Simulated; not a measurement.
**Cu2SeO4: exchange against the Hubbard U, a fit and a prediction**

One exchange coupling of Cu2SeO4 was computed for several values of U. Fit a simple law to all rows but one, and predict the row left out.

Method: PBEsol with U = 6 eV on Cu d; plane-wave spin-polarised DFT, collinear, default PAW files, exchange couplings from one run's states.

In doubt: couplings from runs with rigid moments are approximate, which bears on exchange couplings and what follows from them.

## (1) The structure

It takes space group P2_1/c (No. 14, monoclinic). The conventional cell has a = 6.994 Å, b = 5.937 Å, c = 10.746 Å, α = 90.00°, β = 128.17°, γ = 90.00°. Nearest to Cu lie 6 O at 1.95 to 2.47 Å. Cu has 4 O at 1.93 to 1.96 Å nearest. Nearest to Cu lie 4 O at 1.93 to 1.95 Å. Se has 3 O at 1.70 to 1.74 Å nearest. O has 1 Se at 1.70 Å and 2 Cu at 1.93 to 2.47 Å nearest. Nearest to O lie 1 Se at 1.74 Å and 2 Cu at 1.96 to 2.01 Å. Farther neighbours and most contacts between anions are not listed.

## (2) The reference run

File input.yaml:

```yaml
crystal:
  lattice:
    - [6.9939661468, 0.0, 0.0]
    - [0.0, 5.93728289, 0.0]
    - [-6.6400588121, 0.0, 8.448531242]
  atoms:
    - { symbol: Cu, position: [0.49176833, 0.29589843, 0.24107872], spin: 0.6 }
    - { symbol: Cu, position: [0.50823167, 0.79589843, 0.25892128], spin: -0.6 }
    - { symbol: Cu, position: [0.50823167, 0.70410157, 0.75892128], spin: -0.6 }
    - { symbol: Cu, position: [0.0, 0.5, 0.5], spin: -0.6 }
    - { symbol: Cu, position: [0.0, 0.0, 0.0], spin: 0.6 }
    - { symbol: Cu, position: [0.5, 0.0, 0.0], spin: 0.6 }
    - { symbol: Cu, position: [0.5, 0.5, 0.5], spin: -0.6 }
    - { symbol: Cu, position: [0.49176833, 0.20410157, 0.74107872], spin: 0.6 }
    - { symbol: Se, position: [0.834201, 0.07470642, 0.59911622] }
    - { symbol: Se, position: [0.165799, 0.92529358, 0.40088378] }
    - { symbol: Se, position: [0.165799, 0.57470642, 0.90088378] }
    - { symbol: Se, position: [0.834201, 0.42529358, 0.09911622] }
    - { symbol: O, position: [0.04796893, 0.28722196, 0.09943518] }
    - { symbol: O, position: [0.95203107, 0.71277804, 0.90056482] }
    - { symbol: O, position: [0.58661987, 0.06193626, 0.39864056] }
    - { symbol: O, position: [0.34561456, 0.46851555, 0.59861863] }
    - { symbol: O, position: [0.73802554, 0.21541393, 0.15783271] }
    - { symbol: O, position: [0.26197446, 0.71541393, 0.34216729] }
    - { symbol: O, position: [0.34561456, 0.03148445, 0.09861863] }
    - { symbol: O, position: [0.04796893, 0.21277804, 0.59943518] }
    - { symbol: O, position: [0.41338013, 0.93806374, 0.60135944] }
    - { symbol: O, position: [0.65438544, 0.96851555, 0.90138137] }
    - { symbol: O, position: [0.95203107, 0.78722196, 0.40056482] }
    - { symbol: O, position: [0.73802554, 0.28458607, 0.65783271] }
    - { symbol: O, position: [0.41338013, 0.56193626, 0.10135944] }
    - { symbol: O, position: [0.26197446, 0.78458607, 0.84216729] }
    - { symbol: O, position: [0.58661987, 0.43806374, 0.89864056] }
    - { symbol: O, position: [0.65438544, 0.53148445, 0.40138137] }
magnetization:
  spin_polarized: true
kpoints:
  mp_grid: { grid: [4, 4, 4] }
  band_path:
    path:
      - [0.0, 0.0, 0.0]
      - [0.5, 0.0, 0.0]
      - [0.5, 0.5, 0.0]
      - [0.0, 0.0, 0.0]
      - [0.0, 0.0, 0.5]
      - [0.5, 0.5, 0.5]
      - [0.0, 0.5, 0.0]
    npoints: 11
hamiltonian:
  xc: pbesol
  hubbard:
    sites: [{ species: Cu, l: d, u_eff: 6.0, starting_ns: occupation_matrices }]
scf:
  occupations: { method: fermi_dirac, width: 0.02 }
  lower_state_search: "off"
output:
  write_bands: true
  eigenstates:
    nscf_kmesh: { grid: [4, 4, 4] }
    top_band: c312
    exchange_couplings: { magnetic: [{ species: Cu }], moments: rigid }
checkpoint:
  read: ground.run
```

Launch:

```console
dft run input.yaml --threads 32 --pin off --max-ram 92160MiB --backend cuda --events-out ev --progress --plain --runs-dir out --max-vram 78GiB
```

Numbers of over 12 decimals in the logs are rounded to 6 here.

Output:

```text
[...]
k-point 0 ↑: bands = [... 152 lower, 6.9673, 7.2713, 7.4377, 7.5310, 8.9976, 9.4233, 9.4875, 9.5847, ... 31 higher]
  k-point 1 ↑: bands = [... 152 lower, 6.9798, 7.2095, 7.4666, 7.5152, 8.9916, 9.4140, 9.4754, 9.5634, ... 31 higher]
  k-point 2 ↑: bands = [... 152 lower, 6.9771, 7.1648, 7.4652, 7.5175, 8.9862, 9.4042, 9.4604, 9.5446, ... 31 higher]
  k-point 35 ↓: bands = [... 152 lower, 7.0065, 7.0617, 7.4851, 7.5545, 9.0525, 9.1145, 9.3982, 9.4386, ... 31 higher]
Occupation matrices written to <dir>
[key lines of the parts left out:]
SCF converged after 17 iterations
Magnetization: 0.0000 μB (156.0000 up, 156.0000 down)
Free energy (F): -83350.186354 eV
Fermi energy:    8.225452 eV
```

Wall time 30 s (1 × NVIDIA GB200 with 32 threads of Arm Neoverse V2, shared host); peak memory 4.8 GiB.

The state is antiferromagnetic, the couplings are taken by the formula for rigid moments, and E = −Σ J_ij e_i·e_j over ordered pairs of unit vectors. The series follows the Cu–Cu pairs at 2.97 Å that are the strongest in this run (other pairs at that distance have -4.88 to -4.88 meV and are not followed). The other runs read the same saved state with another U_eff and converge it again.

## (3) The series

| U (eV) | J (meV) | mean-field temperature (K) | largest moment (μB) | cheapest rotation on the mesh | gap |
| --- | --- | --- | --- | --- | --- |
| 0 | -9.318 | 202 | 0.52 | negative | open |
| 3.6 | ? | ? | ? | ? | ? |
| 6 | -5.659 | 110 | 0.64 | negative | open |
| 8.4 | -4.454 | 87.0 | 0.68 | negative | open |

The cheapest rotation is the lowest energy of a small turn of the moments; a negative one marks a state that is not the lowest by its couplings. Wanted: J at U = 3.6 eV.

## (4) The fit

As a first guess: antiferromagnetic exchange by virtual hops, direct or through an anion, goes as t²/(U + Δ) in its simplest form, with a hopping t and an offset Δ that U does not change. Then 1/|J| is a straight line in U: 1/|J| = a + b U.

| x = U | y = 1/\|J\| | x − x̄ | y − ȳ | fit |
| --- | --- | --- | --- | --- |
| 0 | 0.1073 | -4.8 | -0.0622 | 0.1047 |
| 6 | 0.1767 | 1.20 | 0.00719 | 0.1857 |
| 8.4 | 0.2245 | 3.60 | 0.0550 | 0.2181 |

With x̄ = 4.8 and ȳ = 0.1695, least squares gives b = Σ(x − x̄)(y − ȳ)/Σ(x − x̄)² = 0.01349 and a = ȳ − b x̄ = 0.1047. At x = 3.6 the line gives y = 0.1533, so J = -6.52 meV.

## (5) Results

```
J predicted by the fit                     : -6.52 meV
J of the withheld run                      : -6.94 meV
mean-field temperature of the withheld run : 136 K
largest moment of the withheld run         : 0.601 μB
its cheapest rotation and gap              : negative, open
```

What this shows: The fit predicts -6.52 meV, and the withheld run gave -6.94 meV: a miss of 6.1 %. The line holds the rows used within 5 % of J. No offset Δ is read from this fit. A straight line in J itself holds these rows as well or better (within 3 %), so the series does not single out the hopping form. In 4 of the 4 runs the program gave no Tyablikov temperature (state not lowest). In every row the state is not the lowest by its own couplings, so another order may lie lower. Where the cheapest rotation is negative the state is not the lowest by its own couplings, or nearly so, and the mean-field temperature can be that of another order; the fit is made on J alone.

**Limits.** Couplings at rigid moments can miss size and sign. Temperatures are mean-field values for classical spins, which lie above the model's own transition. Against total energies, these couplings put the other orders at -1.3 meV («antiferro ++−−−+−+», self-consistent 0.18), -4.5 meV («antiferro +−+−+−+−», self-consistent 0.28), 18 meV («ferro ++++++++», self-consistent 4.9) and 10 meV («antiferro ++−+−−+−», self-consistent 6.3) a magnetic atom above «antiferro +−−−++−+» (free energies at a smearing of 0.02 eV; pairs out to 8.0 Å, the last 1 Å of which moves the sums by up to 0.14 meV; q in fractions of the reciprocal vectors of the smallest cell). The cell is a computed entry of a database, at its computed volume; whether it is the phase that this substance takes at low temperature was not checked, so the results belong to this structure alone. The program's own search for lower states was off in the run that this rests on.

[Logs and program files are shortened in this print: banners, set-up blocks, solver, clock and traceback lines can be left out without a mark of their own.]

[Logs are printed without paths, hosts, clocks, repeated set-up lines and the standing remarks that a program may print on its own settings, such as how far it seeks lower states.]

[Hosts, paths, dates, database ids (printed as entryN), source tags and the programs' standing remarks are cut or masked in the printed files.]

[Where a cell is said to come from a database of computed structures, the database is the Materials Project.]
